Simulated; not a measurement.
**Tc (P6_3/mmc): phonon-mediated transition temperature**

Wanted: λ, ω_log and Tc of Tc (P6_3/mmc). The cell shown first is the database's, unrelaxed.

Main program and level: unnamed code; DFT PBE, scalar-relativistic, plane waves, PAW, in the first sound run; inputs show where later runs differ.

## 1. The starting structure

Symmetry: P6_3/mmc, No. 194, hexagonal system. The conventional cell has a = 2.740 Å, b = 2.740 Å, c = 4.398 Å, α = 90.00°, β = 90.00°, γ = 120.00°. Nearest to Tc lie 12 Tc at 2.71 to 2.74 Å.

Coordinates:

```cif
data_structure
_symmetry_space_group_name_H-M 'P6_3/mmc'
_symmetry_Int_Tables_number 194
_cell_length_a 2.7400
_cell_length_b 2.7400
_cell_length_c 4.3980
_cell_angle_alpha 90.000
_cell_angle_beta 90.000
_cell_angle_gamma 120.000
_cell_volume 28.59
loop_
_atom_site_label
_atom_site_type_symbol
_atom_site_symmetry_multiplicity
_atom_site_Wyckoff_symbol
_atom_site_fract_x
_atom_site_fract_y
_atom_site_fract_z
_atom_site_occupancy
Tc1 Tc 2 c 0.33333 0.66667 0.25000 1
```

## 2. Resistivity: the database cell, unrelaxed

The run that gives the couplings also evaluates McMillan's and Allen and Dynes's formulas and, where asked, the Eliashberg equations, over a range of μ*.

Contents of input.yaml:

```yaml
crystal:
  lattice:
    - [2.74, 0.0, 0.0]
    - [-1.37, 2.3729096064, 0.0]
    - [0.0, 0.0, 4.398]
  atoms:
    - { symbol: Tc, position: [0.3333333333, 0.6666666667, 0.25] }
    - { symbol: Tc, position: [0.6666666667, 0.3333333333, 0.75] }
kpoints:
  mp_grid: { grid: [18, 18, 9] }
hamiltonian:
  xc: pbe
scf:
  occupations: { method: methfessel_paxton, width: 0.2 }
output:
  eigenvalues: true
phonons:
  method: dfpt
  qmesh: [6, 6, 3]
  temperatures: { t_max: 1000, t_step: 50 }
  qpath:
    path:
      - [[0.0, 0.0, 0.0], [0.5, 0.0, 0.0], [0.33333333, 0.33333333, 0.0], [0.0, 0.0, 0.0], [0.0, 0.0, 0.5], [0.5, 0.0, 0.5], [0.33333333, 0.33333333, 0.5], [0.0, 0.0, 0.5]]
      - [[0.5, 0.0, 0.5], [0.5, 0.0, 0.0]]
    npoints: 6
  electrical_resistivity:
    mesh: [24, 24, 12]
    temperatures: [20.0, 50.0, 80.0, 100.0, 150.0, 200.0, 273.0, 300.0, 400.0, 500.0, 600.0, 800.0]
  superconductivity: { mesh: [24, 24, 12], eliashberg_equations: false }
  masses: [{ species: Tc, mass: 97.907 }]
```

Started as:

```
dft run input.yaml --threads 16 --pin off --max-ram 92160MiB --backend cuda --events-out ev --progress --plain --runs-dir out --max-vram 78GiB
```

Numbers of over 12 decimals in the logs are rounded to 6 here.

The program printed:

```text
Engine: dft, aarch64-unknown-linux-gnu
Pseudopotentials: kind: paw
Pseudopotential: Tc, paw, valence charge 15, recommended cutoff 500 eV (normal), Tc.paw
Functional definition: PBE
  parameter kappa = 0.804
  parameter beta = 0.066725
  exchange = pbe_x(kappa = kappa, mu = beta*pi^2/3)
  correlation = pbe_c(beta = beta)
[...]
Crystal: 2 atoms, lattice volume = 28.595 Å³
Basis set: ecut = 500 eV, 713 PW (Γ), exchange–correlation on 40×40×72 points (8 copies of the dense FFT grid, shifted against one another)
Bands: 19, of which v1, the nominal top of the filled ones, is band 15 counted from 1 (14 counted from 0)
Symmetry: 24 space group operations
k-points: 185 of 2916
Non-local potential: Tc, projectors of the file, l = 0: 3, l = 1: 3, l = 2: 2, l = 3: 2
PAW form: soft (Blöchl's): semilocal exchange-correlation on the pseudo side does not see the compensation charge
PAW one-centre angular grid: Tc, 590 points (default); XC on 64 Gauss nodes
Initial density: superposition of atomic densities (chi_scale 0.1, normalization cell)
Initial wavefunctions: pseudopotential atomic-orbital guess
[...]
Functional: x = pbe(κ = 0.804, μ = 0.219515), c = pbe(β = 0.066725)
SCF iter   1: F=—  HF=-10796.381951 eV  |F-HF|=—  |Δ(HF+E_count)|=         —  Δρ=5.52e-2  dr2=8.47e-1  ethr=3.10e-3  ⟨swp⟩=4.8  Hψ=14971  notcnv=0
preconditioner: auto → none  [metal: Δε(μ)=0.009 eV  Ē_g=5.228 eV  σ=0.200 eV  W_gap=0.04  n_scr=8 (ndim 8)  ℏωp=26.0 eV  f_vac=0.000  D(μ)=1.91/eV (n_scr^D=22)  sad-step TF]
SCF iter   2: F=—  HF=-10796.161441 eV  |F-HF|=—  |Δ(HF+E_count)|=   2.21e-1  S|Δr|=    0.00e0  Δρ=2.87e-2  dr2=2.24e-1  ethr=2.82e-3  ⟨swp⟩=2.0  Hψ=5678  notcnv=0
[...]
SCF iter   8: F=-10796.087301 eV  HF=-10796.087301 eV  |F-HF|=0.00e0  |Δ(HF+E_count)|=  3.09e-11  S|Δr|=    0.00e0  Δρ=2.66e-8  dr2=1.03e-13  ethr=1.00e-12  ⟨swp⟩=5.0  Hψ=14168  notcnv=0
the search or the solves at the SCF's close seem to have found levels that the self-consistency loop had missed (the run counts 1). By its estimate they hold under 1e-12 electrons; where the run keeps them, the occupations were computed again with them
SCF 1 converged in 8 iterations: F = -10796.087301 eV  dr2 = 1.03e-13
  greatest PAW one-centre occupation: 0.990 electrons in one spin orbital (limit 2), on the Tc atom at site 1 (counted from 0), in its partial waves of l = 0
[...]
NSCF: frozen V_eff on 185 k-points, pencils in batches of 32, up to order 76
[...]
NSCF: frozen V_eff on 185 k-points
[...]
DFPT response loops at q = (0, 0, 0) (fractional): preconditioner auto → Kerker (q_TF=auto, 2.750 Å⁻¹) (partly filled bands, converged f_vac=0.000); β = 1.00, the filter's whole step (`scf.mixing.beta` (0.50) is not read by the response loops under this deck's `scf.mixing.preconditioner`; to damp them name `kerker` or `kerker_dos`, under which they read `scf.mixing.beta`, and type it under 1.00, their step now; both keys bind the ground state too); Anderson in place of MSR1; while a model of the screening serves, it and β = 1 on shorter waves in the place of filter and β
[...]
NSCF: frozen V_eff on 185 k-points
[...]
DFPT response loops at q = (0, 0, 0.333333) (fractional): mixed as the last ones told, above
[...]
DFPT response loops at q = (0, 0.166667, 0) (fractional): mixed as the last ones told, above
[...]
DFPT response loops at q = (0, 0.166667, 0.333333) (fractional): mixed as the last ones told, above
[...]
DFPT response loops at q = (0, 0.333333, 0) (fractional): mixed as the last ones told, above
[...]
DFPT response loops at q = (0, 0.333333, 0.333333) (fractional): mixed as the last ones told, above
[...]
DFPT response loops at q = (0, -0.5, 0) (fractional): mixed as the last ones told, above
[...]
DFPT response loops at q = (0, -0.5, 0.333333) (fractional): mixed as the last ones told, above
[...]
DFPT response loops at q = (0.166667, 0.166667, 0) (fractional): mixed as the last ones told, above
[...]
DFPT response loops at q = (0.166667, 0.166667, 0.333333) (fractional): mixed as the last ones told, above
[...]
SCF 2 converged in 8 iterations: F = -10796.087301 eV  dr2 = 9.44e-14
[...]
SCF converged after 8 iterations
[...]
Hall coefficient in a weak field at 50 K (a third of the trace): 1.888e-10 m³/C (as a tensor it moves by 3.0 % between the two finest meshes); by each state's relaxation time: 1.937e-10 m³/C; by a constant relaxation time: 1.232e-10 m³/C
  mean free path at 80 K (of a tensor a third of its trace): 30.4 nm by what each carries, 23.3 by the Fermi surface alone
  Hall coefficient in a weak field at 80 K (a third of the trace): 1.764e-10 m³/C (as a tensor it moves by 1.7 % between the two finest meshes); by each state's relaxation time: 1.750e-10 m³/C; by a constant relaxation time: 1.230e-10 m³/C
  mean free path at 100 K (of a tensor a third of its trace): 18.8 nm by what each carries, 14.8 by the Fermi surface alone
  Hall coefficient in a weak field at 100 K (a third of the trace): 1.736e-10 m³/C (as a tensor it moves by 1.4 % between the two finest meshes); by each state's relaxation time: 1.698e-10 m³/C; by a constant relaxation time: 1.229e-10 m³/C
  mean free path at 150 K (of a tensor a third of its trace): 9.52 nm by what each carries, 7.73 by the Fermi surface alone
  Hall coefficient in a weak field at 150 K (a third of the trace): 1.708e-10 m³/C (as a tensor it moves by 1.3 % between the two finest meshes); by each state's relaxation time: 1.646e-10 m³/C; by a constant relaxation time: 1.228e-10 m³/C
  mean free path at 200 K (of a tensor a third of its trace): 6.46 nm by what each carries, 5.31 by the Fermi surface alone
  Hall coefficient in a weak field at 200 K (a third of the trace): 1.699e-10 m³/C (as a tensor it moves by 1.3 % between the two finest meshes); by each state's relaxation time: 1.631e-10 m³/C; by a constant relaxation time: 1.227e-10 m³/C
  mean free path at 273 K (of a tensor a third of its trace): 4.45 nm by what each carries, 3.68 by the Fermi surface alone
  Hall coefficient in a weak field at 273 K (a third of the trace): 1.695e-10 m³/C (as a tensor it moves by 1.3 % between the two finest meshes); by each state's relaxation time: 1.624e-10 m³/C; by a constant relaxation time: 1.227e-10 m³/C
  mean free path at 300 K (of a tensor a third of its trace): 4.00 nm by what each carries, 3.31 by the Fermi surface alone
  Hall coefficient in a weak field at 300 K (a third of the trace): 1.694e-10 m³/C (as a tensor it moves by 1.3 % between the two finest meshes); by each state's relaxation time: 1.622e-10 m³/C; by a constant relaxation time: 1.227e-10 m³/C
  mean free path at 400 K (of a tensor a third of its trace): 2.91 nm by what each carries, 2.42 by the Fermi surface alone
  Hall coefficient in a weak field at 400 K (a third of the trace): 1.692e-10 m³/C (as a tensor it moves by 1.3 % between the two finest meshes); by each state's relaxation time: 1.618e-10 m³/C; by a constant relaxation time: 1.227e-10 m³/C
  mean free path at 500 K (of a tensor a third of its trace): 2.29 nm by what each carries, 1.91 by the Fermi surface alone
  Hall coefficient in a weak field at 500 K (a third of the trace): 1.689e-10 m³/C (as a tensor it moves by 1.3 % between the two finest meshes); by each state's relaxation time: 1.615e-10 m³/C; by a constant relaxation time: 1.226e-10 m³/C
  mean free path at 600 K (of a tensor a third of its trace): 1.88 nm by what each carries, 1.57 by the Fermi surface alone
  Hall coefficient in a weak field at 600 K (a third of the trace): 1.685e-10 m³/C (as a tensor it moves by 1.4 % between the two finest meshes); by each state's relaxation time: 1.611e-10 m³/C; by a constant relaxation time: 1.224e-10 m³/C
  mean free path at 800 K (of a tensor a third of its trace): 1.39 nm by what each carries, 1.16 by the Fermi surface alone
  Hall coefficient in a weak field at 800 K (a third of the trace): 1.675e-10 m³/C (as a tensor it moves by 1.4 % between the two finest meshes); by each state's relaxation time: 1.600e-10 m³/C; by a constant relaxation time: 1.217e-10 m³/C
  the resistivity times a path that all electrons share, by the Fermi surface of the deck's mesh alone (a third of the trace): 5.115e-16 Ω·m²
  not converged in the mesh (λ; λ_tr; the resistivity at 20 K by 25.66 %; the resistivity at 50 K by 21.83 %; the resistivity at 80 K by 17.75 %; the resistivity at 100 K by 16.50 %; the resistivity at 150 K by 15.11 %; the resistivity at 200 K by 14.50 %; the resistivity at 273 K by 13.85 %; the resistivity at 300 K by 13.63 %; the resistivity at 400 K by 12.85 %; the resistivity at 500 K by 12.16 %; the resistivity [...]
  vibrations of 108 cells: unjudged by the run; compare a larger repeat
  the changes of the potential over all sites missed a rigid shift's by 0.00 % (the site terms' by 0.00 %)
  at the force constants' own smearing the fine mesh and the k-points of their solves give squared frequencies that differ by 87.9 % of the larger at the most, at (0, 0, 0)
--- Superconductivity: potentials and phonons of a 6×6×3 supercell ---
  pairing by harmonic phonons, in the closed forms alone; spin fluctuations are left out, and so is spin–orbit coupling
           mesh         λ    ħω_log (meV)  μ* declared at (meV)
       24×24×12    0.9536          15.840               18.446
        12×12×6    1.0875          14.058               17.888
          6×6×3    0.8963          13.446               17.861
  λ by the species' shares of the modes' patterns: Tc 0.9536
  transition temperature on the deck's mesh (K), isotropic and anisotropic, restricted to the Fermi surface (FSR) and over the full bandwidth (FBW), and the last with the density of states resolved in a narrower window:
        μ*   McMillan   Allen–Dynes      iso. FSR      iso. FBW    aniso. FSR    aniso. FBW  narrow window
      0.08     13.102        13.961             -             -             -             -              -
      0.10     11.873        12.580             -             -             -             -              -
      0.12     10.671        11.252             -             -             -             -              -
      0.13     10.082        10.608             -             -             -             -              -
      0.14      9.502         9.977             -             -             -             -              -
      0.16      8.372         8.759             -             -             -             -              -
      0.20      6.257         6.507             -             -             -             -              -
  not judged without the Eliashberg equations: between neighbouring meshes, the two finest first, λ moves by 14.04 % and 17.58 %
  vibrations of 108 cells: unjudged by the run; compare a larger repeat
  the changes of the potential over all sites missed a rigid shift's by 0.00 % (the site terms' by 0.00 %)
  at the force constants' own smearing the fine mesh and the k-points of their solves give squared frequencies that differ by 87.9 % of the larger at the most, at (0, 0, 0)
```

It took 2.1 min on 1 × NVIDIA GB200 with 16 threads of Arm Neoverse V2, shared host; peak memory 6.3 GiB.

Reading the cycles: dr2 is the Hartree energy of the density residual (eV), the measure of convergence; HF is the Harris–Foulkes estimate of the energy, which meets the free energy F at convergence.

Numbers from this step:

```yaml
volume_per_atom: 14.30 Å³/atom
metallic_on_mesh: yes
gap_on_the_k_mesh: 0 eV
zero_point_energy: 0.06024 eV/cell
share_of_imaginary_modes_in_the_plain_interpolation_between_solved_wavevectors: 0
highest_frequency_solved_or_plainly_interpolated: 235.2 cm⁻¹
debye_temperature_second_moment: 311 K
resistivity_at_300_k: 15.36 μΩ cm, mean of the axes
coupling_constant_lambda: 0.9536
density_of_states_at_the_fermi_level: 0.9153 states/eV a spin and cell
log_mean_phonon_energy_omega_log: 15.84 meV
transport_coupling_constant_lambda_tr: 0.8334, 0.8334, 1.023 (xx, yy, zz)
drude_plasma_energy: 7.481, 7.481, 9.264 eV (xx, yy, zz)
resistivity_times_mean_free_path: 5.751, 5.751, 3.845 × 10⁻¹⁶ Ω m² (xx, yy, zz)
second_moment_phonon_energy_omega: 18.45 meV
coupling_lambda_by_branch: 0.218, 0.182, 0.2, 0.165, 0.0997, 0.0895 (branches by rank of frequency)
```

Transition temperatures:

```
  μ*  McMillan Tc (K)  Allen–Dynes Tc (K)
0.08             13.1                  14
 0.1             11.9                12.6
0.12             10.7                11.3
0.13             10.1                10.6
0.14              9.5                9.98
0.16             8.37                8.76
 0.2             6.26                6.51
```

## 3. Coupling and resistivity: PseudoDojo files

Another set of potentials is tried, at its own relaxed cell, which can differ from that of the runs before.

This step: DFT PBE, scalar-relativistic, plane waves, PseudoDojo norm-conserving pseudopotentials.

Changes to input.yaml since step 2:

```diff
@@ -2,5 +2,5 @@
   lattice:
-    - [2.74, 0.0, 0.0]
-    - [-1.37, 2.3729096064, 0.0]
-    - [0.0, 0.0, 4.398]
+    - [2.7518062937, 0.0, 0.0]
+    - [-1.3759031469, 2.3831341567, 0.0]
+    - [0.0, 0.0, 4.4048619972]
   atoms:
@@ -12,2 +12,3 @@
   xc: pbe
+  pseudopotentials: { kind: nc, accuracy: standard }
 scf:
```

The program printed:

```text
[...]
Crystal: 2 atoms, lattice volume = 28.887 Å³
Basis set: ecut = 1142.878222 eV, 2551 PW (Γ), exchange–correlation on 64×64×100 points (8 copies of the dense FFT grid, shifted against one another)
Bands: 19, of which v1, the nominal top of the filled ones, is band 15 counted from 1 (14 counted from 0)
Symmetry: 24 space group operations
k-points: 185 of 2916
[...]
SCF iter   1: F=—  HF=-4617.893104 eV  |F-HF|=—  |Δ(HF+E_count)|=         —  Δρ=5.50e-2  dr2=8.35e-1  ethr=3.10e-3  ⟨swp⟩=5.9  Hψ=16875  notcnv=0
[...]
SCF iter   2: F=—  HF=-4617.666684 eV  |F-HF|=—  |Δ(HF+E_count)|=   2.26e-1  S|Δr|=    0.00e0  Δρ=2.42e-2  dr2=1.61e-1  ethr=2.78e-3  ⟨swp⟩=2.8  Hψ=6697  notcnv=0
[...]
SCF iter   8: F=-4617.618428 eV  HF=-4617.618428 eV  |F-HF|=9.09e-13  |Δ(HF+E_count)|=  5.00e-11  S|Δr|=    0.00e0  Δρ=7.42e-8  dr2=3.96e-13  ethr=1.00e-12  ⟨swp⟩=10.9  Hψ=30379  notcnv=0
SCF 1 converged in 8 iterations: F = -4617.618428 eV  dr2 = 3.96e-13
[...]
NSCF: frozen V_eff on 185 k-points, pencils in batches of 32, up to order 76
[...]
NSCF: frozen V_eff on 185 k-points
[...]
SCF 2 converged in 8 iterations: F = -4617.618428 eV  dr2 = 3.82e-13
[...]
SCF converged after 8 iterations
[...]
vibrations of 108 cells: unjudged by the run; compare a larger repeat
[...]
--- Superconductivity: potentials and phonons of a 6×6×3 supercell ---
[...]
mesh         λ    ħω_log (meV)  μ* declared at (meV)
       24×24×12    0.9691          16.016               18.130
        12×12×6    1.0711          15.310               17.902
          6×6×3    0.8196          16.644               18.483
  λ by the species' shares of the modes' patterns: Tc 0.9691
[...]
0.08     13.569        14.450             -             -             -             -              -
      0.10     12.323        13.051             -             -             -             -              -
      0.12     11.102        11.703             -             -             -             -              -
      0.13     10.503        11.048             -             -             -             -              -
      0.14      9.913        10.407             -             -             -             -              -
      0.16      8.762         9.165             -             -             -             -              -
      0.20      6.600         6.862             -             -             -             -              -
[...]
vibrations of 108 cells: unjudged by the run; compare a larger repeat
[...]
```

Run time: 2.3 min. Hardware: 1 × NVIDIA GB200 with 16 threads; peak memory 6.7 GiB; 22 min of CPU time.

Numbers from this step:

- volume per atom: 14.44 Å³/atom
- zero point energy: 0.05897 eV/cell
- highest frequency, solved or plainly interpolated: 229.5 cm⁻¹
- Debye temperature (second moment): 305 K
- resistivity at 300 K: 16.48 μΩ cm, mean of the axes
- coupling constant λ: 0.9691
- density of states at the Fermi level: 0.9271 states/eV a spin and cell
- log mean phonon energy ħω_log: 16.02 meV
- transport coupling constant λ_tr: 0.8663, 0.8663, 1.005 (xx, yy, zz)
- Drude plasma energy: 7.374, 7.374, 9.135 eV (xx, yy, zz)
- resistivity times mean free path: 5.829, 5.829, 3.899 × 10⁻¹⁶ Ω m² (xx, yy, zz)
- second-moment phonon energy ħω₂: 18.13 meV
- coupling λ by branch: 0.236, 0.193, 0.17, 0.178, 0.0988, 0.0946 (branches by rank of frequency)

Transition temperatures:

```csv
μ*,McMillan Tc (K),Allen–Dynes Tc (K)
0.08,13.6,14.5
0.1,12.3,13.1
0.12,11.1,11.7
0.13,10.5,11
0.14,9.91,10.4
0.16,8.76,9.17
0.2,6.6,6.86
```

(Part 1 of 2 ends here.)

[Logs are printed without paths, hosts, clocks, repeated set-up lines and the standing remarks that a program may print on its own settings, such as how far it seeks lower states.]

[Hosts, paths, dates, database ids (printed as entryN), source tags and the programs' standing remarks are cut or masked in the printed files.]
